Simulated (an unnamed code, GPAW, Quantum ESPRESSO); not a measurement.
# Bilayer H-WS2: surface electronic structure, part 8 of 9

How far below the vacuum do the levels of bilayer H-WS2 lie, and where along the normal do they sit?

From the literature, measured:
- Band energy, interlayer splitting of the top valence bands at Gamma in bilayer WS2: 0.66 eV (nanoARPES, EDC fit; CVD bilayer WS2 on bilayer graphene/SiC; 300 K; Spectrum from mixed area containing both bilayer and single-layer WS2). “Nanoscale mapping of quasiparticle band alignment”, 2019, pmc:6650412.
- Band energy, bright A exciton (X0) minus spin-forbidden dark exciton (D1) energy splitting; dark state lies lower: 37 meV (photoluminescence with high and low numerical aperture objectives; exfoliated bilayer encapsulated in hBN; 4 K; Bright-dark exciton splitting from PL lines, includes exciton binding and exchange differences, not a bare band splitting; hBN-encapsulated bilayer). “Quantum interference between dark-excitons and zone-edged acoustic phonons in few-layer WS2”, 2023, pmc:9816112.
- Band energy, direct minus indirect gap in bilayer: 300 meV (photoluminescence; exfoliated bilayer from CVT-grown crystal; Difference of direct and indirect PL emission peaks; exciton binding and phonon energies not removed). “Evolution of Electronic Structure in Atomically Thin Sheets of WS2 and WSe2”, 2012, arxiv:1212.5415.

unnamed code, Quantum ESPRESSO 7.5 and GPAW 26.7.0; DFT, PBEsol, plane-wave PAW, default files, scalar-relativistic (the session's first sound run).

So far, gap on the k-mesh (eV): step 2 (relaxing the atoms, PBEsol) 1.19; step 3 (bands by layer, PBEsol) 1.19; step 4 (with spin–orbit coupling, PBEsol spin-orbit) 1.06; step 6 (Quantum ESPRESSO: self-consistent run) 1.19; step 10 (the same cell in GPAW, PBEsol, GPAW) 1.19.

## 11. GPAW with atomic orbitals

This step: DFT, PBEsol, PAW datasets of GPAW, numerical atomic orbitals (LCAO), scalar-relativistic (GPAW 26.7.0).

An atomic-orbital basis pays off in large cells; this run shows what it costs in accuracy.

run.py reads:

```python
import json
import numpy as np
from ase import Atoms
from ase.parallel import paropen
from gpaw import GPAW, PW, FermiDirac, Mixer, MixerDif, setup_paths

setup_paths.insert(0, '.')
atoms = Atoms(['S', 'W', 'S', 'S', 'W', 'S'],
              cell=[[3.12186, 0.0, -0.0], [-1.56093, 2.70361, 0.0], [-0.0, 0.0, 24.29369]],
              scaled_positions=[[0.666667, 0.333333, 0.685085], [0.333333, 0.666667, 0.62035], [0.666667, 0.333333, 0.555795], [-0.0, 0.0, 0.443728], [0.666667, 0.333333, 0.379095], [-0.0, 0.0, 0.314399]],
              pbc=(True, True, True))
params = dict(mode='lcao',
              xc='PBEsol',
              kpts={'size': (12, 12, 1), 'gamma': True},
              occupations=FermiDirac(0.02),
              nbands=-8,
              maxiter=200,
              txt='gs.txt',
              basis='dzp',
              h=0.2,
              mixer=Mixer(0.05, 8, 80))
atoms.calc = calc = GPAW(**params)
atoms.get_potential_energy()
ef = calc.get_fermi_level()
nk, ns = len(calc.get_ibz_k_points()), calc.get_number_of_spins()
out = dict(free=atoms.get_potential_energy(force_consistent=True), ef=ef, nel=calc.get_number_of_electrons(), cell=atoms.cell[:], frac=atoms.get_scaled_positions(wrap=False),
           eig=[[calc.get_eigenvalues(k, s) for k in range(nk)] for s in range(ns)], forces=atoms.get_forces(apply_constraint=False))
out['v'] = calc.get_electrostatic_potential().mean(axis=(0, 1))
out['site_potential'] = calc.get_atomic_electrostatic_potentials()
dos = calc.dos(shift_fermi_level=False)
e = ef + np.arange(-30, 12, 0.05)
out['e'], out['dos'] = e - ef, dos.raw_dos(e, width=0.12)
kpts = [[0.333333, 0.333333, 0.0], [0.316667, 0.316667, 0.0], [0.3, 0.3, 0.0], [0.283333, 0.283333, 0.0], ..., [0.35, 0.3, 0.0]]  # list cut here
bands = calc.fixed_density(kpts=kpts, symmetry='off', txt='bands.txt')
out['band_e'] = [[bands.get_eigenvalues(k, s) for k in range(len(kpts))] for s in range(ns)]
bands.write('bands.gpw', mode='all')
with paropen('out.json', 'w') as f:
    json.dump(out, f, default=lambda a: a.tolist())
```

Started as:

```console
$ gpaw-setup -f PBEsol S > setup.log
$ gpaw-setup -f PBEsol W > setup.log
$ OMP_NUM_THREADS=1 mpirun -n 8 gpaw python run.py > run.log
```

Numbers of over 12 decimals in the logs are rounded to 6 here.

The program printed:

```text
__  _  _
 | _ |_)|_||  |
 |__||  | ||/\| - 26.7.0

units:  Angstrom and eV
cores:  8
OpenMP: True

Versions:

Paths:

Git-hashes:

OMP_NUM_THREADS: 1

Environment variables:
  GPAW_CPUPY:          False
  GPAW_DEBUG:          False
  GPAW_MPI_BACKEND:    cgpaw
  GPAW_MPI_OPTIONS:    None
  GPAW_NO_C_EXTENSION: False
  GPAW_NO_GPU_MPI:     False
  GPAW_TRACE:          False
  GPAW_USE_GPUS:       False

Input parameters:
  mode=LCAO(),
  basis={'default': 'dzp'},
  h=0.2,
  kpts=MonkhorstPack(size=(12, 12, 1), gamma=True),
  maxiter=200,
  mixer=Pulay(name='pulay', nmaxold=8, beta=0.05, weight=80, sigma=0.015, g_ss=None),
  nbands=-8,
  occupations=Occupations(name='fermi-dirac', width=0.02, fixmagmom=False),
  xc=XC(name='PBEsol')

            S

         W

            S

       S

            W

       S

Atoms  # Å, Bohr magnetons
|   | symbol |         x |        y |         z |    initial magnetic moments |
|---|--------|-----------|----------|-----------|-----------------------------|
| 0 |      S |  1.560932 | 0.901202 | 16.643243 | ( 0.0000,  0.0000,  0.0000) |
| 1 |      W | -0.000002 | 1.802408 | 15.070591 | ( 0.0000,  0.0000,  0.0000) |
| 2 |      S |  1.560932 | 0.901202 | 13.502311 | ( 0.0000,  0.0000,  0.0000) |
| 3 |      S |  0.000000 | 0.000000 | 10.779790 | ( 0.0000,  0.0000,  0.0000) |
| 4 |      W |  1.560932 | 0.901202 |  9.209616 | ( 0.0000,  0.0000,  0.0000) |
| 5 |      S |  0.000000 | 0.000000 |  7.637912 | ( 0.0000,  0.0000,  0.0000) |

Unit cell  # Å
| periodic |         x |        y |         z |   lengths |     angles |
|----------|-----------|----------|-----------|-----------|------------|
|      yes |  3.121860 | 0.000000 | -0.000000 |  3.121860 |  90.000000 |
|      yes | -1.560930 | 2.703610 |  0.000000 |  3.121860 |  90.000000 |
|      yes | -0.000000 | 0.000000 | 24.293690 | 24.293690 | 120.000001 |

Number of symmetries: 1
Symmetry operations  # r_c * U_cc + t_c -> r_c
|   | kind |            matrix            |
|---|------|------------------------------|
| 0 |  E   |  1, 0, 0,  0, 1, 0,  0, 0, 1 |

BZ-sampling:
  Number of BZ points: 144
  Number of IBZ points: 74

  Monkhorst-Pack size: [12, 12, 1]
  Monkhorst-Pack shift: [0.041667, 0.041667, 0.0]

K-points  # in reciprocal-cell coordinates
|     |                                coordinates |     weight |
|-----|--------------------------------------------|------------|
|   0 | ( -0.00000000,  -0.00000000,   0.00000000) | 0.00694444 |
|   1 | ( -0.00000000,   0.08333333,   0.00000000) | 0.01388889 |
|   2 | ( -0.00000000,   0.16666667,   0.00000000) | 0.01388889 |
|   3 | ( -0.00000000,   0.25000000,   0.00000000) | 0.01388889 |
|   4 | ( -0.00000000,   0.33333333,   0.00000000) | 0.01388889 |
|   5 | ( -0.00000000,   0.41666667,   0.00000000) | 0.01388889 |
|   6 | ( -0.00000000,   0.50000000,   0.00000000) | 0.00694444 |
|   7 | (  0.08333333,  -0.41666667,   0.00000000) | 0.01388889 |
|   8 | (  0.08333333,  -0.33333333,   0.00000000) | 0.01388889 |
|   9 | (  0.08333333,  -0.25000000,   0.00000000) | 0.01388889 |
| ... |                                            |            |
|  73 | (  0.50000000,   0.50000000,   0.00000000) | 0.00694444 |

basis functions: 110
Spin-components: 1 (collinear spins)
Bands:           34
Projectors:      32
Spin-degeneracy: 2
Datatype:        <class 'complex'>

  Storage: CPU
  Wave functions: 4_428_160 bytes (553_520 per core)

Parallelization:
  kpt:    8
  domain: 1
  band:   1

Density:
  Valence electrons: 52.0
  Components: 1
  Grid points: [ 12  12 120]
  Charge: 0.0  # |e|

Potential:
  Grid points: [ 12  12 120]

species:
  S:
    name:    Sulfur
    Z:       16.0
    valence: 6
    core:    10
    charge:  0.0  # [|e|]
    compensation charges:
      type: gauss
      rc: 0.24  # [Å]
      lmax: 2
    cutoffs:
      filter: 1.77  # [Å]
      core: 1.66  # [Å]
    projectors
    | kind |    occ | energy [eV] | rcut [Å] |
    |------|--------|-------------|----------|
    |   3s |  2.000 |     -17.192 |    0.974 |
    |   3p |  4.000 |      -6.978 |    0.979 |
    |    s |        |      10.020 |    0.974 |
    |    p |        |      20.234 |    0.979 |
    |    d |        |       0.000 |    0.900 |

    LCAO basis set for S:
      Name: dzp
      File: S.dzp.basis.gz
      Number of radial functions: 5
      Number of spherical harmonics: 13
        l=0, rc=5.5156 Bohr: 3s-sz confined orbital
        l=1, rc=6.9375 Bohr: 3p-sz confined orbital
        l=0, rc=3.0469 Bohr: 3s-dz split-valence wave
        l=1, rc=3.9375 Bohr: 3p-dz split-valence wave
        l=2, rc=6.9375 Bohr: d-type Gaussian polarization
      Number of RI-basis functions 0

  W:
    name:    Tungsten
    Z:       74.0
    valence: 14
    core:    60
    charge:  0.0  # [|e|]
    compensation charges:
      type: gauss
      rc: 0.40  # [Å]
      lmax: 2
    cutoffs:
      filter: 2.36  # [Å]
      core: 3.02  # [Å]
    projectors
    | kind |    occ | energy [eV] | rcut [Å] |
    |------|--------|-------------|----------|
    |   5s |  2.000 |     -78.864 |    1.344 |
    |   6s |  2.000 |      -5.730 |    1.344 |
    |   5p |  6.000 |     -43.252 |    1.355 |
    |   6p |  0.000 |      -1.338 |    1.355 |
    |   5d |  4.000 |      -4.526 |    1.228 |
    |    d |        |      22.686 |    1.228 |

    LCAO basis set for W:
      Name: dzp
      File: W.dzp.basis.gz
      Number of radial functions: 11
      Number of spherical harmonics: 29
        l=0, rc=3.3438 Bohr: 5s-sz confined orbital
        l=0, rc=8.9844 Bohr: 6s-sz confined orbital
        l=1, rc=4.0156 Bohr: 5p-sz confined orbital
        l=1, rc=12.9219 Bohr: 6p-sz confined orbital
        l=2, rc=7.1562 Bohr: 5d-sz confined orbital
        l=0, rc=2.1562 Bohr: 5s-dz split-valence wave
        l=0, rc=5.3906 Bohr: 6s-dz split-valence wave
        l=1, rc=2.5625 Bohr: 5p-dz split-valence wave
        l=1, rc=7.9844 Bohr: 6p-dz split-valence wave
        l=2, rc=4.1719 Bohr: 5d-dz split-valence wave
        l=1, rc=8.9844 Bohr: p-type Gaussian polarization
      Number of RI-basis functions 0

Reference energy: -920646.339667  # eV

eigensolver:
  <gpaw.new.lcao.eigensolver.LCAOEigensolver object at 0x520f4aeb55b0>
density mixing:
  Pulay-Mixer
  Linear mixing parameters: 0.05
  Old densities: 8
  Fourier metric: weight=80, sigma=0.015

occupation numbers:
  Fermi-Dirac:
    width: 0.0200  # eV

FastPoissonSolver using
    Stencil: 8*3+1=25 point O(h^6) finite-difference Laplacian
    FFT axes: [np.int64(0), np.int64(1), np.int64(2)]
    FST axes: []

xc functional:
[...]
|      yes | -0.000000 | 0.000000 | 24.293690 | 24.293690 | 120.000001 |

Number of symmetries: 1
Symmetry operations  # r_c * U_cc + t_c -> r_c
|   | kind |            matrix            |
|---|------|------------------------------|
| 0 |  E   |  1, 0, 0,  0, 1, 0,  0, 0, 1 |

BZ-sampling:
  Number of BZ points: 144
  Number of IBZ points: 74

  Monkhorst-Pack size: [12, 12, 1]
  Monkhorst-Pack shift: [0.041667, 0.041667, 0.0]

K-points  # in reciprocal-cell coordinates
|     |                                coordinates |     weight |
|-----|--------------------------------------------|------------|
|   0 | ( -0.00000000,  -0.00000000,   0.00000000) | 0.00694444 |
|   1 | ( -0.00000000,   0.08333333,   0.00000000) | 0.01388889 |
|   2 | ( -0.00000000,   0.16666667,   0.00000000) | 0.01388889 |
|   3 | ( -0.00000000,   0.25000000,   0.00000000) | 0.01388889 |
|   4 | ( -0.00000000,   0.33333333,   0.00000000) | 0.01388889 |
|   5 | ( -0.00000000,   0.41666667,   0.00000000) | 0.01388889 |
|   6 | ( -0.00000000,   0.50000000,   0.00000000) | 0.00694444 |
|   7 | (  0.08333333,  -0.41666667,   0.00000000) | 0.01388889 |
|   8 | (  0.08333333,  -0.33333333,   0.00000000) | 0.01388889 |
|   9 | (  0.08333333,  -0.25000000,   0.00000000) | 0.01388889 |
| ... |                                            |            |
|  73 | (  0.50000000,   0.50000000,   0.00000000) | 0.00694444 |

basis functions: 110
Spin-components: 1 (collinear spins)
Bands:           34
Projectors:      32
Spin-degeneracy: 2
Datatype:        <class 'complex'>

  Storage: CPU
  Wave functions: 4_428_160 bytes (553_520 per core)

Parallelization:
  kpt:    8
  domain: 1
  band:   1

Density:
  Valence electrons: 52.0
  Components: 1
  Grid points: [ 12  12 120]
  Charge: 0.0  # |e|

Potential:
  Grid points: [ 12  12 120]

species:
  S:
    name:    Sulfur
    Z:       16.0
    valence: 6
    core:    10
    charge:  0.0  # [|e|]
    compensation charges:
      type: gauss
      rc: 0.24  # [Å]
      lmax: 2
    cutoffs:
      filter: 1.77  # [Å]
      core: 1.66  # [Å]
    projectors
    | kind |    occ | energy [eV] | rcut [Å] |
    |------|--------|-------------|----------|
    |   3s |  2.000 |     -17.192 |    0.974 |
    |   3p |  4.000 |      -6.978 |    0.979 |
    |    s |        |      10.020 |    0.974 |
    |    p |        |      20.234 |    0.979 |
    |    d |        |       0.000 |    0.900 |

    LCAO basis set for S:
      Name: dzp
      File: S.dzp.basis.gz
      Number of radial functions: 5
      Number of spherical harmonics: 13
        l=0, rc=5.5156 Bohr: 3s-sz confined orbital
        l=1, rc=6.9375 Bohr: 3p-sz confined orbital
        l=0, rc=3.0469 Bohr: 3s-dz split-valence wave
        l=1, rc=3.9375 Bohr: 3p-dz split-valence wave
        l=2, rc=6.9375 Bohr: d-type Gaussian polarization
      Number of RI-basis functions 0

  W:
    name:    Tungsten
    Z:       74.0
    valence: 14
    core:    60
    charge:  0.0  # [|e|]
    compensation charges:
      type: gauss
      rc: 0.40  # [Å]
      lmax: 2
    cutoffs:
      filter: 2.36  # [Å]
      core: 3.02  # [Å]
    projectors
    | kind |    occ | energy [eV] | rcut [Å] |
    |------|--------|-------------|----------|
    |   5s |  2.000 |     -78.864 |    1.344 |
    |   6s |  2.000 |      -5.730 |    1.344 |
    |   5p |  6.000 |     -43.252 |    1.355 |
    |   6p |  0.000 |      -1.338 |    1.355 |
    |   5d |  4.000 |      -4.526 |    1.228 |
    |    d |        |      22.686 |    1.228 |

    LCAO basis set for W:
      Name: dzp
      File: W.dzp.basis.gz
      Number of radial functions: 11
      Number of spherical harmonics: 29
        l=0, rc=3.3438 Bohr: 5s-sz confined orbital
        l=0, rc=8.9844 Bohr: 6s-sz confined orbital
        l=1, rc=4.0156 Bohr: 5p-sz confined orbital
        l=1, rc=12.9219 Bohr: 6p-sz confined orbital
        l=2, rc=7.1562 Bohr: 5d-sz confined orbital
        l=0, rc=2.1562 Bohr: 5s-dz split-valence wave
        l=0, rc=5.3906 Bohr: 6s-dz split-valence wave
        l=1, rc=2.5625 Bohr: 5p-dz split-valence wave
        l=1, rc=7.9844 Bohr: 6p-dz split-valence wave
        l=2, rc=4.1719 Bohr: 5d-dz split-valence wave
        l=1, rc=8.9844 Bohr: p-type Gaussian polarization
      Number of RI-basis functions 0

Reference energy: -920646.339667  # eV

eigensolver:
  <gpaw.new.lcao.eigensolver.LCAOEigensolver object at 0x520f4ab8d880>
density mixing:
  Pulay-Mixer
  Linear mixing parameters: 0.05
  Old densities: 8
  Fourier metric: weight=80, sigma=0.015

occupation numbers:
  Fermi-Dirac:
    width: 0.0200  # eV

FastPoissonSolver using
    Stencil: 8*3+1=25 point O(h^6) finite-difference Laplacian
    FFT axes: [np.int64(0), np.int64(1), np.int64(2)]
    FST axes: []

xc functional:
  name: PBEsol with 2 nearest neighbor stencil
interpolation: tri-quintic # 5. degree polynomial

convergence criteria:
- Maximum [total energy] change in last 3 cyles: 0.0005 eV / valence electron
- Maximum integral of absolute [dens]ity change: 0.0001 electrons / valence electron
- Maximum integral of absolute [eigenst]ate change: 4e-08 eV^2 / valence electron
maximum number of iterations: 200

SCF iterations
|iter     |      energy | eigst |  dens |
|---------|-------------|-------|-------|
|iter:   1|  -45.604107 |      c|       |
|iter:   2|  -45.552155 |      c| -1.29 |
|iter:   3|  -45.307570 |      c| -1.32 |
|iter:   4|  -45.301044 |      c| -1.73 |
|iter:   5|  -45.299003c|      c| -1.86 |
|iter:   6|  -45.298187c|      c| -2.15 |
|iter:   7|  -45.296041c|      c| -2.39 |
|iter:   8|  -45.296898c|      c| -2.76 |
|iter:   9|  -45.295972c|      c| -2.79 |
|iter:  10|  -45.295592c|      c| -3.01 |
|iter:  11|  -45.295591c|      c| -3.76 |
|iter:  12|  -45.295591c|      c| -4.05c|

Converged in 12 steps
Energy contributions relative to reference atoms: (reference = -920646.339667)

Energy contributions:
  Kinetic:          63.523541
  Coulomb:         -62.932502
  Zero:              0.753473
  External:          0.000000
  Xc:              -46.640104
  Entropy:          -0.000000
  Spinorbit:         0.000000
  ----------------------------
  Free energy:     -45.295591
  Extrapolated:    -45.295591

dipole moment: (-6.269826, -19.513544, -0.010116)  # |e|*Ang

Fermi level: 2.812
Eigenvalues  # (at kpt = [-0.000, -0.000, 0.000])
| band index |      eig [eV] | occ [0-2] |
|------------|---------------|-----------|
|          0 |       -72.279 |     2.000 |
|        ... |               |           |
|         18 |        -1.409 |     2.000 |
|         19 |        -0.161 |     2.000 |
|         20 |        -0.160 |     2.000 |
|         21 |        -0.094 |     2.000 |
|         22 |        -0.047 |     2.000 |
|         23 |        -0.046 |     2.000 |
|         24 |         1.045 |     2.000 |
|         25 |         2.051 |     2.000 |
|         26 |         4.508 |     0.000 |
|         27 |         4.511 |     0.000 |
|         28 |         4.605 |     0.000 |
|         29 |         4.608 |     0.000 |
|         30 |         4.740 |     0.000 |
|         31 |         4.743 |     0.000 |
|         32 |         4.794 |     0.000 |
|         33 |         4.797 |     0.000 |

Gap: 1.211 eV
Transition (v -> c):
  (s=0, k=0, n=25, [-0.00, -0.00, 0.00]) -> (s=0, k=26, n=26, [0.17, 0.17, 0.00])
Direct/indirect transitions are different
Direct gap: 1.959 eV
Transition at: (s=0, k=52, n=25, [0.33, 0.33, 0.00])

Forces  # eV/Ang
|        x |        y |        z |
|----------|----------|----------|
| -0.00090 |  0.00052 |  0.48614 |  # S    0
|  0.00193 | -0.00111 |  0.09061 |  # W    1
| -0.00092 |  0.00053 | -0.38161 |  # S    2
| -0.00086 |  0.00050 |  0.40909 |  # S    3
|  0.00182 | -0.00105 | -0.10940 |  # W    4
| -0.00084 |  0.00049 | -0.45003 |  # S    5

```

Numbers from this step:

```yaml
free_energy: -45.30 eV
fermi_energy: 2.812 eV
gap_on_the_k_mesh: 1.211 eV
```

A(k,E), total over k along the path and E. Zero: valence-band maximum.

Values in eV⁻¹, 12 rows by 16 columns, each cell a mean:
```
2.2 2.6 3.4 3.6 4.0 6.6 8.0 7.8 5.0 3.0 2.5 3.8 3.5 3.0 1.9 2.2
2.1 1.9 1.7 1.9 2.6 1.2 0.5 0.6 2.0 2.8 2.2 0.7 0.3 0.4 1.6 2.1
0.3 0.2 0.5 0.9 0.3 0.2 0.2 0.2 0.2 0.2 0.2 0.1 0.1 0.1 0.1 0.3
0.3 0.1 0.1 0.1 0.2 0.7 1.1 1.0 0.3 0.1 0.1 0.1 0.1 0.1 0.1 0.3
2.1 1.5 0.4 0.3 1.3 1.5 1.2 1.3 1.7 0.5 0.2 0.2 0.3 1.0 1.9 2.1
0.2 0.9 2.3 3.3 2.7 1.9 1.6 1.7 1.9 2.6 2.4 3.5 3.9 1.6 0.4 0.2
0.5 1.6 2.1 1.9 1.7 3.2 4.3 3.9 3.0 3.5 3.9 2.2 1.8 2.7 1.1 0.5
2.0 0.9 1.7 1.8 3.9 3.7 4.6 3.9 3.6 2.7 1.8 1.3 1.3 1.9 2.2 2.0
2.7 3.7 2.5 2.6 2.3 3.0 1.2 2.3 2.7 1.3 1.4 2.2 2.2 2.2 3.4 2.8
3.2 2.9 3.0 3.1 2.1 0.3 0.1 0.2 1.1 3.0 2.6 1.8 1.7 1.8 2.2 3.1
1.6 1.0 2.4 2.0 0.7 0.1 0.1 0.1 0.2 1.3 2.1 2.6 2.2 1.7 0.8 1.6
3.8 3.7 2.1 1.4 1.2 1.0 0.9 1.0 1.1 1.4 2.0 0.9 0.9 1.5 3.6 3.8
```
Columns: k along the path (Å⁻¹) from 0 to 3.17; rows upwards: E (eV) from -6.94 to 2.90.

Peaks of A(k,E) at the labelled points: for each region the eleven nearest the zero at most, each over 6 % of that point's highest, and the highest may be left out; weight and spread sum the levels within three half widths or 0.3 eV, so near peaks share levels. Peaks of the spectral function, the first 40 of 68 rows:

| point | weight on | E (eV) | A (1/eV) | weight near the peak | rms spread of levels (eV) |
| --- | --- | --- | --- | --- | --- |
| K | total | -5.38 | 6.665 | 2 | 0.001 |
| K | total | -4.66 | 5.067 | 2 | 0.059 |
| K | total | -4 | 6.408 | 2 | 0.02 |
| K | total | -3.18 | 3.864 | 2 | 0.115 |
| K | total | -2.96 | 3.811 | 2 | 0.115 |
| K | total | -0.64 | 4.446 | 2 | 0.069 |
| K | total | -0.56 | 4.458 | 2 | 0.069 |
| K | total | 1.48 | 4.854 | 2 | 0.058 |
| K | total | 2.62 | 5.239 | 2 | 0.049 |
| K | top | -6.68 | 1.926 | 0.582 | 0.011 |
| K | top | -6.16 | 1.782 | 0.533 | 0.021 |
| K | top | -5.38 | 2.084 | 0.626 | 0 |
| K | top | -4.72 | 1.58 | 0.497 | 0.039 |
| K | top | -4 | 2.636 | 0.836 | 0.019 |
| K | top | -2.96 | 1.753 | 0.554 | 0.043 |
| K | top | -0.54 | 2.641 | 0.825 | 0.006 |
| K | top | 1.54 | 2.775 | 0.863 | 0.001 |
| K | top | 2.68 | 1.802 | 0.554 | 0.015 |
| K | middle | -5.38 | 2.374 | 0.709 | 0.001 |
| K | middle | -4.7 | 1.791 | 0.693 | 0.059 |
| K | middle | -4 | 2.585 | 0.809 | 0.019 |
| K | middle | -3.18 | 1.429 | 0.786 | 0.114 |
| K | middle | -2.96 | 1.58 | 0.786 | 0.114 |
| K | middle | -0.66 | 0.767 | 0.341 | 0.069 |
| K | middle | -0.56 | 0.766 | 0.341 | 0.069 |
| K | middle | 1.5 | 0.671 | 0.269 | 0.058 |
| K | middle | 2.62 | 1.813 | 0.698 | 0.049 |
| Γ | total | -6.9 | 3.184 | 1 | 0 |
| Γ | total | -3.54 | 13 | 5 | 0.051 |
| Γ | total | -2.14 | 12.9 | 5 | 0.051 |
| Γ | total | -1 | 3.365 | 1 | 0 |
| Γ | total | 0 | 3.299 | 1 | 0 |
| Γ | total | 2.56 | 13.3 | 8 | 0.112 |
| Γ | total | 2.7 | 14.64 | 8 | 0.112 |
| Γ | top | -6.9 | 1.377 | 0.433 | 0 |
| Γ | top | -3.46 | 5.456 | 1.819 | 0.03 |
| Γ | top | -2.1 | 5.211 | 1.706 | 0.024 |
| Γ | top | -1 | 1.241 | 0.371 | 0 |
| Γ | top | 0 | 0.772 | 0.23 | 0 |
| Γ | top | 2.7 | 6.922 | 2.5 | 0.076 |

(Part 8 of 9 ends here.)

[Logs are printed without paths, hosts, clocks, repeated set-up lines and the standing remarks that a program may print on its own settings, such as how far it seeks lower states.]

[Hosts, paths, dates, database ids (printed as entryN), source tags and the programs' standing remarks are cut or masked in the printed files.]

[Maps of the electrostatic potential energy from the unnamed code leave out the sawtooth potential of an applied field or a dipole correction, so their vacuum need not be flat; work functions include it.]
